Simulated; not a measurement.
GeSe (Pnma), computed twice by G0W0.

The database entry behind the starting cell differs from later determinations by our own check (about 0.3 % short), so it need not match the best structure at ambient conditions.

```xyz
8
Lattice="10.7900 0.0000 0.0000 0.0000 3.8200 0.0000 0.0000 0.0000 4.3800" Properties=species:S:1:pos:R:3 pbc="T T T"
Ge    1.3056    2.8650    3.9157
Ge    6.7006    2.8650    2.6543
Ge    4.0894    0.9550    1.7257
Ge    9.4844    0.9550    0.4643
Se    9.1931    2.8650    2.1769
Se    3.7981    2.8650    0.0131
Se    6.9919    0.9550    4.3669
Se    1.5969    0.9550    2.2031
```

The cell and positions come from the Crystallography Open Database and are kept as given unless a step says otherwise. PAW set soft_2, made with PBE.

The first (start PBE, 2×2×2 mesh, 409 empty bands, screening to 100 eV; 1 × NVIDIA H100 80GB HBM3 (shared by 3 runs) with 3 threads of AMD EPYC 7R13 (Zen 3), shared host) gave, on its mesh: starting gap 0.70 eV, G0W0 gap 1.01 eV, RPA ε∞ (mean) 18.07, 14 s.

**Question.** The second changes start from PBE to LDA and mesh from 2×2×2 to 2×4×4. What does it give?

It gave: starting gap 0.68 eV, G0W0 gap 1.06 eV, RPA ε∞ (mean) 17.06, 34 s. The G0W0 gap moves by +0.05 eV, −0.02 eV from the start and +0.06 eV from the correction. Σc changes by −0.02 eV at the valence top and −0.41 eV at the conduction bottom, and Σx − Vxc between them by +0.45 eV.

Limits: not at the basis limit; no spin-orbit coupling; coarse k mesh.

[Paths, hosts, dates, memory and timing lines, banners, echoed tables and standing remarks are left out of the program output.]

[Logs are printed without paths, hosts, clocks, repeated set-up lines and the standing remarks that a program may print on its own settings, such as how far it seeks lower states.]

[Runs of the session that timed out or met a known fault of the program may be left out.]

[Cells called generated may have been cut or substituted from an entry of the Crystallography Open Database or the Materials Project.]

[Hosts, paths, dates, database ids (printed as entryN), source tags and the programs' standing remarks are cut or masked in the printed files.]
